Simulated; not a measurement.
# Monolayer TlCrSe2: surface electronic structure, part 2 of 5

How far below the vacuum do the levels of monolayer TlCrSe2 lie, and where along the normal do they sit?

DFT, PBEsol, plane-wave PAW, default files, scalar-relativistic (the session's first sound run).

So far. Step 2 (The crystal that the slab is cut from): The run ends at a pressure of -4.06 GPa, with forces up to 0.31 eV/Å.

## 3. Relaxing the atoms

System of this step: TlCrSe2. The cell holds 4 atoms: 2 Se, 1 Cr and 1 Tl. Its edges and angles: a = 3.320 Å, b = 3.320 Å, c = 21.298 Å, α = 90.0°, β = 90.0°, γ = 120.0°. It derives from TlCrSe2. How the cell was made: sheets cut from a layered crystal; 1 sheet. Regions: L1, 1 atom (1 Se); L2, 1 atom (1 Cr); L3, 1 atom (1 Se); rest, 1 atom (1 Tl). Vacuum lies along c.

The cut or typed positions aren't at rest, and spectra shift with geometry, so the relaxation comes first. A dipole correction cancels the field between unlike faces. A dispersion term is on.

File input.yaml:

```yaml
crystal:
  lattice:
    - [3.320451769, 0.0, 0.0]
    - [-1.660225884, 2.875595584, 0.0]
    - [0.0, 0.0, 21.2984581934]
  atoms:
    - { symbol: Se, position: [0.0, 0.0, 0.647861834] }
    - { symbol: Cr, position: [0.666666667, 0.333333333, 0.576160013], spin: 3.0 }
    - { symbol: Se, position: [0.0, 0.0, 0.504948968] }
    - { symbol: Tl, position: [0.0, 0.0, 0.352138166] }
magnetization:
  spin_polarized: true
kpoints:
  mp_grid: { grid: [12, 12, 1] }
scf:
  occupations: { method: fermi_dirac, width: 0.05 }
  n_extra_bands: 8
hamiltonian:
  xc: pbesol
  pseudopotentials: { kind: paw }
  dispersion: d3bj
output:
  forces: true
  write_potential: true
  volumetric_format: []
efield:
  axis: 3
  dipole_correction: true
relax:
  f_tol: 0.03
  max_steps: 45
  cell: { fix: [c, alpha, beta] }
```

Command:

```console
dft run input.yaml --threads 4 --pin off --max-ram 8192MiB --backend cpu --events-out ev --progress --plain --runs-dir out
```

Numbers of over 12 decimals in the logs are rounded to 6 here.

The program printed:

```text
[...]
Crystal: 4 atoms, lattice volume = 203.364 Å³
Basis set: ecut = 420 eV, 4007 PW (Γ), exchange–correlation on 48×48×288 points (8 copies of the dense FFT grid, shifted against one another)
Bands: 38, of which v1, the nominal top of the filled ones, is band 30 counted from 1 (29 counted from 0)
Symmetry: 6 space group operations
k-points: 19 of 144 (time reversal used)
[...]
Starting moments: Σ|m| = 3 μB on 1 of 4 sites
[...]
SCF iter   1: F=—  HF=-25496.815792 eV  |F-HF|=—  |Δ(HF+E_count)|=         —  Δρ=3.51e-2 (↑3.51e-2 ↓1.98e-2)  dr2=8.97e0  dr2_m=2.82e-1  M=2.018 μB ∫|m|=2.616 μB  β_m=0.92  ethr=3.10e-3  p=0.000 e·Å  D=1.38e-7 V/Å  ΔV_dip=-0.00 eV  dr2_dipole=1.81e0  V_vac-E_F(+/−)=5.25/5.25 eV  ⟨swp⟩=9.6  Hψ=6561  notcnv=0
[...]
efield: sawtooth ramp at fractional position 0.9500 (placed from the atoms, in the widest stretch of the axis that holds none; the zero of the levels goes with the place), width 0.1000; the density the first Hamiltonian is built on has a dipole p = 0.000 e·Å; the dipole correction subtracts the counter field D = 1.38e-7 V/Å, which shifts the + side's vacuum level by -0.00 eV against the − side's; the planar-averaged density in the ramp window peaks in size at 1.7e-5 e/Å³
[...]
spin=Collinear: LDOS preconditioning applied to the charge; magnetization (m = ρ↑ − ρ↓) channel mixes plain (no charge-response kernel on spin).
SCF iter   2: F=—  HF=-25495.613430 eV  |F-HF|=—  |Δ(HF+E_count)|=    1.20e0  Δρ=1.56e-2 (↑1.36e-2 ↓1.56e-2)  dr2=3.23e0  dr2_m=5.11e-3  M=1.986 μB ∫|m|=2.666 μB  β_m=0.33  ethr=3.10e-3  p=-0.017 e·Å  D=-1.54e-2 V/Å  ΔV_dip=0.33 eV  dr2_dipole=7.60e-1  V_vac-E_F(+/−)=5.08/4.75 eV  ⟨swp⟩=2.3  Hψ=2486  notcnv=0  defer=72  κ⁻¹=1.0e0(r=1)
[...]
SCF iter  21: F=-25495.456056 eV  HF=-25495.456056 eV  |F-HF|=6.18e-11  |Δ(HF+E_count)|=   8.11e-9  Δρ=3.47e-7 (↑1.35e-7 ↓3.47e-7)  dr2=2.83e-10  dr2_m=8.61e-11  M=0.273 μB ∫|m|=0.466 μB  ethr=1.87e-11  p=-0.098 e·Å  D=-8.70e-2 V/Å  ΔV_dip=1.85 eV  dr2_dipole=2.77e-11  V_vac-E_F(+/−)=4.77/2.92 eV  ⟨swp⟩=7.1  Hψ=7194  notcnv=0
SCF 1 converged in 21 iterations: F = -25495.456056 eV  dr2 = 2.83e-10
[...]
relax step   1: F+E_penalty+E_count = -25495.45605629 eV  Δ(F+E_penalty+E_count) = +0.000e0 eV  max|allowed force component| = 4.116e-1 eV/Å  Δτ_max = 0.0000 Å  P = -2.677 GPa  Ω = 203.364 Å³  fix = [c, alpha, beta]  reactions: c -2.401 GPa  (21 SCF iters, dr2 threshold 1.00e-7 eV, accepted)
Crystal: 4 atoms, lattice volume = 191.483 Å³
Basis set: ecut = 420 eV, 3815 PW (Γ), exchange–correlation on 48×48×288 points (8 copies of the dense FFT grid, shifted against one another)
[...]
Starting moments: Σ|m| = 3 μB on 1 of 4 sites; this step starts from the density that it was given
[...]
iter 1 solved again at ethr=4.06e-4 eV; its pass at ethr=3.10e-3 eV (dr2=2.39e-1 eV) is discarded
SCF iter   1: F=—  HF=-25495.601714 eV  |F-HF|=—  |Δ(HF+E_count)|=         —  Δρ=1.41e-2 (↑1.41e-2 ↓9.32e-3)  dr2=2.39e-1  dr2_m=2.23e-1  M=0.238 μB ∫|m|=0.417 μB  β_m=0.66  ethr=4.06e-4  p=-0.092 e·Å  D=-8.70e-2 V/Å  ΔV_dip=1.85 eV  dr2_dipole=6.33e-2  V_vac-E_F(+/−)=4.70/2.85 eV  ⟨swp⟩=2.0  Hψ=7826  notcnv=0
efield: sawtooth ramp at fractional position 0.9500 (handed on by an earlier solve), width 0.1000; the density the first Hamiltonian is built on has a dipole p = -0.092 e·Å; the dipole correction subtracts the counter field D = -8.70e-2 V/Å, which shifts the + side's vacuum level by +1.85 eV against the − side's; the planar-averaged density in the ramp window peaks in size at 4.5e-6 e/Å³
[...]
SCF iter   2: F=—  HF=-25495.658865 eV  |F-HF|=—  |Δ(HF+E_count)|=   5.72e-2  Δρ=5.81e-3 (↑5.81e-3 ↓3.29e-3)  dr2=1.32e-1  dr2_m=2.93e-2  M=0.241 μB ∫|m|=0.390 μB  β_m=1.00  ethr=4.06e-4  p=-0.085 e·Å  D=-8.06e-2 V/Å  ΔV_dip=1.72 eV  dr2_dipole=3.81e-2  V_vac-E_F(+/−)=4.58/2.86 eV  ⟨swp⟩=2.3  Hψ=1735  notcnv=0  κ⁻¹=1.0e0(r=1)
[...]
SCF iter  12: F=-25495.659194 eV  HF=-25495.659194 eV  |F-HF|=7.32e-9  |Δ(HF+E_count)|=   4.26e-9  Δρ=7.26e-7 (↑7.26e-7 ↓5.59e-7)  dr2=3.55e-9  dr2_m=5.64e-11  M=0.279 μB ∫|m|=0.428 μB  ethr=1.02e-11  p=-0.076 e·Å  D=-7.22e-2 V/Å  ΔV_dip=1.54 eV  dr2_dipole=6.04e-10  V_vac-E_F(+/−)=4.53/2.99 eV  ⟨swp⟩=6.3  Hψ=8969  notcnv=0
SCF 2 converged in 12 iterations: F = -25495.659194 eV  dr2 = 3.55e-9
relax step   2: F+E_penalty+E_count = -25495.65919444 eV  Δ(F+E_penalty+E_count) = -2.031e-1 eV  max|allowed force component| = 1.924e-1 eV/Å  Δτ_max = 0.1935 Å  P = -0.609 GPa  Ω = 191.483 Å³  energy of the carried Pulay correction = +1.073e-3 eV  fix = [c, alpha, beta]  reactions: c -0.812 GPa  (12 SCF iters, dr2 threshold 4.00e-7 eV, accepted)
Crystal: 4 atoms, lattice volume = 189.927 Å³
Basis set: ecut = 420 eV, 3791 PW (Γ), exchange–correlation on 48×48×288 points (8 copies of the dense FFT grid, shifted against one another)
[...]
SCF iter  10: F=-25495.663277 eV  HF=-25495.663277 eV  |F-HF|=5.96e-9  |Δ(HF+E_count)|=   1.03e-7  Δρ=1.01e-6 (↑1.01e-6 ↓6.55e-7)  dr2=8.19e-9  dr2_m=1.03e-10  M=0.281 μB ∫|m|=0.434 μB  ethr=9.11e-11  p=-0.069 e·Å  D=-6.62e-2 V/Å  ΔV_dip=1.41 eV  dr2_dipole=2.22e-10  V_vac-E_F(+/−)=4.51/3.10 eV  ⟨swp⟩=8.2  Hψ=8258  notcnv=0
SCF 3 converged in 10 iterations: F = -25495.663277 eV  dr2 = 8.19e-9
relax step   3: F+E_penalty+E_count = -25495.66327729 eV  Δ(F+E_penalty+E_count) = -4.083e-3 eV  max|allowed force component| = 1.166e-1 eV/Å  Δτ_max = 0.0809 Å  P = +0.269 GPa  Ω = 189.927 Å³  energy of the carried Pulay correction = +1.218e-3 eV  fix = [c, alpha, beta]  reactions: c +0.547 GPa  (10 SCF iters, dr2 threshold 4.00e-7 eV, accepted)
[...]
relax step   4: F+E_penalty+E_count = -25495.66641551 eV  Δ(F+E_penalty+E_count) = -3.138e-3 eV  max|allowed force component| = 1.121e-2 eV/Å  Δτ_max = 0.0410 Å  P = -0.017 GPa  Ω = 190.003 Å³  energy of the carried Pulay correction = +1.211e-3 eV  fix = [c, alpha, beta]  reactions: c -0.041 GPa  (10 SCF iters, dr2 threshold 4.00e-7 eV, accepted)
[...]
SCF iter   1: F=—  HF=-25495.665304 eV  |F-HF|=—  |Δ(HF+E_count)|=         —  Δρ=2.75e-5 (↑2.75e-5 ↓2.68e-5)  dr2=1.67e-6  dr2_m=9.09e-9  M=0.280 μB ∫|m|=0.428 μB  β_m=1.00  ethr=2.41e-6  p=-0.073 e·Å  D=-6.93e-2 V/Å  ΔV_dip=1.48 eV  dr2_dipole=3.10e-8  V_vac-E_F(+/−)=4.51/3.03 eV  ⟨swp⟩=3.0  Hψ=10237  notcnv=0
[...]
eigensolver tolerance schedule: the retry pair's looser diagonalisation over-reported the residual by 848.80 of it (diagonalisation noise at 1.94 of the residual, at the tolerance the schedule requests for it); recorded, not acted on — ethr = c·dr2/N_el stays at c = 1.0e-1
[...]
SCF iter   2: F=—  HF=-25495.665288 eV  |F-HF|=—  |Δ(HF+E_count)|=   1.70e-5  Δρ=1.89e-5 (↑1.89e-5 ↓1.87e-5)  dr2=8.00e-7  dr2_m=5.07e-10  M=0.280 μB ∫|m|=0.428 μB  β_m=1.00  ethr=2.83e-9  p=-0.073 e·Å  D=-6.93e-2 V/Å  ΔV_dip=1.48 eV  dr2_dipole=5.79e-8  V_vac-E_F(+/−)=4.51/3.03 eV  ⟨swp⟩=3.0  Hψ=3020  notcnv=0  κ⁻¹=1.0e0(r=1)
[...]
SCF iter   8: F=-25495.665288 eV  HF=-25495.665288 eV  |F-HF|=1.46e-11  |Δ(HF+E_count)|=   2.24e-9  Δρ=6.25e-8 (↑4.77e-8 ↓6.25e-8)  dr2=3.92e-12  dr2_m=3.26e-12  M=0.280 μB ∫|m|=0.428 μB  ethr=1.00e-12  p=-0.073 e·Å  D=-6.93e-2 V/Å  ΔV_dip=1.48 eV  dr2_dipole=4.06e-15  V_vac-E_F(+/−)=4.51/3.03 eV  ⟨swp⟩=6.5  Hψ=7604  notcnv=0
SCF 5 converged in 8 iterations: F = -25495.665288 eV  dr2 = 3.92e-12
relax step   5: F+E_penalty+E_count = -25495.66528800 eV  Δ(F+E_penalty+E_count) = +1.128e-3 eV  max|allowed force component| = 1.115e-2 eV/Å  Δτ_max = 0.0000 Å  P = -0.018 GPa  Ω = 190.003 Å³  fix = [c, alpha, beta]  reactions: c -0.040 GPa  stress off target by 7.04e-3 GPa on what of the cell is left free  SCF on the basis re-selected at this cell (its energy is not comparable with the rows above)  (8 SCF iters)
basis re-selected at this cell: Δ(F+E_penalty+E_count) = +1.128e-3 eV, ΔP = -0.001 GPa vs the last step (what re-selecting the basis moved, of the pressure what is left beyond the Pulay correction that the steps carried, after the strain that the cell walked since its last selection, with what the two solves' SCF thresholds leave and, on support functions, any second-order correction that the steps lacked; it is no m [...]
WARN: The output density's exchange-correlation potential varies sharply where the density is thin. Do not read a vacuum level from v_tot or v_xc, or from such a field of the output density. On a cell that repeats whose density bears no net charge and no dipole along the vacuum's axis use v_es (v_loc + v_h of the components); under efield.dipole_correction with no amplitude use v_es + v_field, which holds any externa [...]
SCF converged after 8 iterations
Stability not checked: this state was not tested for a lower state beside it, because the mixer in use, unlike msr1, does not test its closes by its own steps (another_mixer; see scf.mixing.algorithm and scf.lower_state_search)
Magnetization: 0.2796 μB (29.6398 up, 29.3602 down)
Absolute magnetization: 0.4251 μB (∫|ρ↑−ρ↓|, with the PAW one-centre terms)
[...]
Per-site moments (μB) at R_I (Å): [(-0.023416, 0.993768), (0.326017, 0.982346), (-0.017657, 0.982346), (-0.000726871, 1.218141)]
Free energy (F): -25495.665288 eV
[...]
Internal energy: -25495.646650 eV  (E = F + TS)
E sigma→0 (E₀):  -25495.655969 eV
Entropy (-TS):   -0.018638 eV (-4.659 meV/atom)
Fermi energy:    3.120891 eV
Dipole field:    D = -0.069264 V/Å  (p = -0.072729 e·Å, saw-weighted, corrected)
Work function:   Φ+ = 4.5084 eV   Φ− = 3.0332 eV
Levels:          The Fermi level and band energies are counted from a zero that moves with the ramp; work functions are not
[...]
--- Forces (eV/Å), atoms counted from 1 ---
  atom   1  Se     0.00000000    -0.00000000     0.00331833
  atom   2  Cr     0.00000000     0.00000000    -0.00668232
  atom   3  Se     0.00000000    -0.00000000    -0.00778844
  atom   4  Tl    -0.00000000    -0.00000000     0.01115288
  max |Σ_I F_I| component: 4.47e-7 eV/Å
--- Stress (GPa, compression-positive) ---
       -0.007044       0.000000       0.000000
        0.000000      -0.007044       0.000000
        0.000000       0.000000      -0.040391
  P = ⅓ Tr σ = -0.0182 GPa (-0.182 kbar)
--- Band table (eV; the first three rows and the last of 38) ---
  k-point 0 ↑: bands = [... 26 lower, 1.1897, 1.1897, 1.7861, 3.5663, 4.9631, 4.9631, 5.2362, 5.2362, ... 4 higher]
  k-point 1 ↑: bands = [... 26 lower, 1.0701, 1.1099, 1.8179, 3.5870, 4.6133, 4.7820, 4.9172, 5.1451, ... 4 higher]
  k-point 2 ↑: bands = [... 26 lower, 0.7977, 0.9025, 1.7772, 3.4117, 4.0589, 4.5038, 4.5109, 5.2111, ... 4 higher]
  k-point 18 ↓: bands = [... 26 lower, -0.3229, 0.9136, 2.3058, 3.1766, 3.2506, 3.3555, 4.2266, 4.3565, ... 4 higher]
--- Relaxed structure (4 steps of the walk, 4 accepted, 1 SCFs on fresh bases) ---
  F+E_penalty+E_count = -25495.66528800 eV   max|allowed force component| = 1.115e-2 eV/Å   (the final SCF, on the basis selected at the relaxed cell)
  cell:  # Å, volume = 190.0032 Å³
    - [3.209527, -2.790316103829779e-10, 0]
    - [-1.604763, 2.779532, 0]
    - [0, 0, 21.2984581934]
  atoms:
    - { symbol: Se, position: [-8.75967522812862e-18, -2.677120898603552e-17, 0.644271] }
    - { symbol: Cr, position: [0.666667, 0.333333, 0.571986] }
    - { symbol: Se, position: [-8.813758156449602e-18, -2.687937484269378e-17, 0.501752] }
    - { symbol: Tl, position: [-1.0754256617375013e-17, -3.076037176512901e-17, 0.363101] }
```

Elapsed: 38 s, on 4 threads of Arm Neoverse V2, shared host; peak memory 0.73 GiB; 2.5 min of CPU time.

Step by step:

```csv
step,energy less that of the first step (eV),largest force component (eV/Å),pressure (GPa),volume (Å³)
1,0.0000,0.4116,-2.68,203.36
2,-0.2031,0.1924,-0.61,191.48
3,-0.2072,0.1166,0.27,189.93
4,-0.2104,0.0112,-0.02,190.00
5*,-0.2092,0.0112,-0.02,190.00
```

Relaxation steps marked * repeat the geometry before them on a plane-wave basis chosen anew for their cell, so energy and pressure can jump there.

The run keeps the 6 symmetry operations that it works with, so distortions that break them were not tested.

```csv
cell as run,before,after,change
a (Å),3.320,3.210,-3.3 %
b (Å),3.320,3.210,-3.3 %
```

The atoms that moved most (Å, along periodic axes as changes of fractional coordinates times the final cell, across vacuum about the mean position):

| atom | dx | dy | dz | length |
| --- | --- | --- | --- | --- |
| Tl4 | 0.000 | 0.000 | 0.233 | 0.233 |
| Cr2 | 0.000 | 0.000 | -0.089 | 0.089 |
| Se1 | 0.000 | 0.000 | -0.076 | 0.076 |
| Se3 | 0.000 | 0.000 | -0.068 | 0.068 |

Final coordinates:

```xyz
4
Lattice="3.2095 0.0000 0.0000 -1.6048 2.7795 0.0000 0.0000 0.0000 21.2985" Properties=species:S:1:pos:R:3
Se    0.0000    0.0000   13.7220
Cr    1.6048    0.9265   12.1824
Se    0.0000    0.0000   10.6866
Tl    0.0000    0.0000    7.7335
```

This step gave:

```
free energy               : -25495.6653 eV
energy at zero smearing   : -25495.6560 eV
smearing term TS          : 0.01864 eV
Fermi energy              : 3.121 eV
magnetization             : 0.2796 μB
absolute magnetization    : 0.4251 μB
site moments              : -0.02342, 0.3260, -0.01766, -7.27e-4 μB
pressure                  : -0.01816 GPa
work function, upper face : 4.508 eV
work function, lower face : 3.033 eV
```

The relaxation ends with a largest force component of 0.011 eV/Å.

## 4. Layer-resolved bands, DOS and potential

The main run: bands along the zone's path, the projected DOS and the planar potential.

File input.yaml:

```yaml
crystal:
  lattice:
    - [3.2095267904, -3.0e-10, 0.0]
    - [-1.604763395, 2.7795317347, 0.0]
    - [0.0, 0.0, 21.2984581934]
  atoms:
    - { symbol: Se, position: [0.0, 0.0, 0.6442705682] }
    - { symbol: Cr, position: [0.6666666667, 0.3333333333, 0.5719855221], spin: 3.0 }
    - { symbol: Se, position: [0.0, 0.0, 0.5017523238] }
    - { symbol: Tl, position: [0.0, 0.0, 0.3631005669] }
magnetization:
  spin_polarized: true
kpoints:
  mp_grid: { grid: [12, 12, 1] }
scf:
  occupations: { method: fermi_dirac, width: 0.05 }
  n_extra_bands: 8
hamiltonian:
  xc: pbesol
  pseudopotentials: { kind: paw }
output:
  forces: true
  write_potential: true
  volumetric_format: []
  efg: { contact_densities: true }
  dos:
    projected: true
    de: 0.05
    e_range: [-30, 12]
    method: { smearing: { sigma: 0.15, scheme: gaussian } }
  eigenstates:
    kpoints:
      - [0.33333333, 0.33333333, 0.0]
      - [0.31666667, 0.31666667, 0.0]
      - [0.3, 0.3, 0.0]
      - [0.28333333, 0.28333333, 0.0]
      - [0.26666667, 0.26666667, 0.0]
      - [0.25, 0.25, 0.0]
      # [... 40 more points ...]
      - [0.36666667, 0.26666667, 0.0]
      - [0.35, 0.3, 0.0]
    e_range: [-8.0, 4.0]
    unfold:
      supercell_matrix: [[1, 0, 0], [0, 1, 0], [0, 0, 1]]
      layers:
        axis: 3
        edges: [0.164331, 0.446346, 0.459446, 0.540554, 0.553654, 0.835669]
efield:
  axis: 3
  dipole_correction: true
```

The program printed:

```text
[...]
Tl: output.efg is read without spin–orbit coupling, which moves field gradients at and beside such atoms by some per cent and up to a factor of two; PAW files take it under magnetization.noncollinear and magnetization.spin_orbit
[...]
Crystal: 4 atoms, lattice volume = 190.003 Å³
Basis set: ecut = 420 eV, 3791 PW (Γ), exchange–correlation on 48×48×288 points (8 copies of the dense FFT grid, shifted against one another)
Bands: 38, of which v1, the nominal top of the filled ones, is band 30 counted from 1 (29 counted from 0)
Symmetry: 6 space group operations
k-points: 19 of 144 (time reversal used)
[...]
Starting moments: Σ|m| = 3 μB on 1 of 4 sites
[...]
SCF iter   1: F=—  HF=-25497.616617 eV  |F-HF|=—  |Δ(HF+E_count)|=         —  Δρ=7.82e-2 (↑7.82e-2 ↓2.49e-2)  dr2=8.46e0  dr2_m=4.02e0  M=0.300 μB ∫|m|=0.688 μB  β_m=0.33  ethr=3.10e-3  p=-0.000 e·Å  D=-1.51e-6 V/Å  ΔV_dip=0.00 eV  dr2_dipole=1.68e-1  V_vac-E_F(+/−)=4.98/4.98 eV  ⟨swp⟩=10.4  Hψ=6975  notcnv=0
[...]
SCF iter   2: F=—  HF=-25495.399847 eV  |F-HF|=—  |Δ(HF+E_count)|=    2.22e0  Δρ=4.72e-2 (↑4.72e-2 ↓2.05e-2)  dr2=2.28e0  dr2_m=1.85e0  M=0.289 μB ∫|m|=0.630 μB  β_m=0.53  ethr=3.10e-3  p=-0.021 e·Å  D=-2.05e-2 V/Å  ΔV_dip=0.44 eV  dr2_dipole=3.76e-2  V_vac-E_F(+/−)=4.71/4.27 eV  ⟨swp⟩=2.7  Hψ=2847  notcnv=0  defer=57
density mixer auto → msr1: a metal under ldos (density of states about μ 0.98 of a free-electron gas's, 14 screened modes)
SCF iter   3: F=—  HF=-25494.539392 eV  |F-HF|=—  |Δ(HF+E_count)|=   8.60e-1  Δρ=8.25e-3 (↑8.25e-3 ↓5.73e-3)  dr2=8.77e-2  dr2_m=7.76e-2  M=0.267 μB ∫|m|=0.493 μB  β_m=0.58  ethr=3.10e-3  p=-0.081 e·Å  D=-7.74e-2 V/Å  ΔV_dip=1.65 eV  dr2_dipole=2.70e-2  V_vac-E_F(+/−)=4.79/3.14 eV  ⟨swp⟩=2.7  Hψ=2022  notcnv=0  defer=57
[...]
SCF iter  12: F=-25494.514533 eV  HF=-25494.514533 eV  |F-HF|=1.20e-9  |Δ(HF+E_count)|=   5.81e-9  Δρ=3.60e-7 (↑3.59e-7 ↓3.60e-7)  dr2=1.41e-9  dr2_m=7.29e-12  M=0.280 μB ∫|m|=0.428 μB  ethr=7.66e-12  p=-0.073 e·Å  D=-6.93e-2 V/Å  ΔV_dip=1.48 eV  dr2_dipole=7.62e-12  V_vac-E_F(+/−)=4.51/3.03 eV  ⟨swp⟩=14.4  Hψ=9640  notcnv=0
SCF 1 converged in 12 iterations: F = -25494.514533 eV  dr2 = 1.41e-9
[...]
NSCF: frozen V_eff on 48 k-points
efield: sawtooth ramp at fractional position 0.9537 (kept from the solve that this one continues, or follows in the run), width 0.1000; the density the first Hamiltonian is built on has a dipole p = -0.073 e·Å; the dipole correction subtracts the counter field D = -6.93e-2 V/Å, which shifts the + side's vacuum level by +1.48 eV against the − side's; the planar-averaged density in the ramp window peaks in size at 9.2e-6 e/Å³
SCF converged after 12 iterations
Magnetization: 0.2796 μB (29.6398 up, 29.3602 down)
Absolute magnetization: 0.4251 μB (∫|ρ↑−ρ↓|, with the PAW one-centre terms)
[...]
Per-site moments (μB) at R_I (Å): [(-0.023418, 0.993768), (0.326023, 0.982346), (-0.017658, 0.982346), (-0.000727051, 1.218141)]
Free energy (F): -25494.514533 eV
[...]
Internal energy: -25494.495895 eV  (E = F + TS)
E sigma→0 (E₀):  -25494.505214 eV
Entropy (-TS):   -0.018637 eV (-4.659 meV/atom)
Fermi energy:    3.115445 eV
Dipole field:    D = -0.069269 V/Å  (p = -0.072734 e·Å, saw-weighted, corrected)
Work function:   Φ+ = 4.5085 eV   Φ− = 3.0331 eV
[...]
--- Forces (eV/Å), atoms counted from 1 ---
  atom   1  Se     0.00000000     0.00000000     0.08896749
  atom   2  Cr    -0.00000000    -0.00000000     0.02957828
  atom   3  Se     0.00000000     0.00000000    -0.02710183
  atom   4  Tl     0.00000000     0.00000000    -0.09143783
  max |Σ_I F_I| component: 6.10e-6 eV/Å
--- PAW observables at the nuclei: V_zz in 10²¹ V/m², potentials from the cell's mean, atoms counted from 1 ---
  atom   1  Se V_zz =   -12.887710   η = 0.0000   by run symmetry: allowed
            electrostatic potential = -4704.073168 V   contact ρ = 262405.190058 e/Å³   contact ρ_s (e/Å³): all electrons -0.036927, valence +0.001494
  atom   2  Cr V_zz =    -4.684988   η = 0.0000   by run symmetry: allowed
[...]
atom   3  Se V_zz =    -2.431679   η = 0.0000   by run symmetry: allowed
[...]
atom   4  Tl V_zz =   +35.267954   η = 0.0000   by run symmetry: allowed
[...]
--- Band table (eV; the first three rows and the last of 38) ---
  k-point 0 ↑: bands = [... 26 lower, 1.1842, 1.1842, 1.7806, 3.5608, 4.9577, 4.9577, 5.2308, 5.2308, ... 4 higher]
  k-point 1 ↑: bands = [... 26 lower, 1.0647, 1.1045, 1.8125, 3.5816, 4.6078, 4.7766, 4.9118, 5.1397, ... 4 higher]
  k-point 2 ↑: bands = [... 26 lower, 0.7922, 0.8971, 1.7718, 3.4063, 4.0534, 4.4984, 4.5055, 5.2056, ... 4 higher]
  k-point 18 ↓: bands = [... 26 lower, -0.3283, 0.9082, 2.3003, 3.1712, 3.2452, 3.3500, 4.2212, 4.3510, ... 4 higher]
```

Wall time 21 s (4 threads); peak memory 0.81 GiB; 81 s of CPU time.

This step gave:

```yaml
free_energy: -25494.5145 eV
energy_at_zero_smearing: -25494.5052 eV
fermi_energy: 3.115 eV
zero_of_energy: Fermi level
share_of_occupied_states_in_no_projected_shell: 0.0067 of the occupied states in the window
dos_at_the_fermi_level: 2.314 states/eV/cell
```

(Continued in part 3 of 5.)

[Logs are printed without paths, hosts, clocks, repeated set-up lines and the standing remarks that a program may print on its own settings, such as how far it seeks lower states.]

[Hosts, paths, dates, database ids (printed as entryN), source tags and the programs' standing remarks are cut or masked in the printed files.]

[Maps of the electrostatic potential energy from the program leave out the sawtooth potential of an applied field or a dipole correction, so their vacuum need not be flat; work functions include it.]
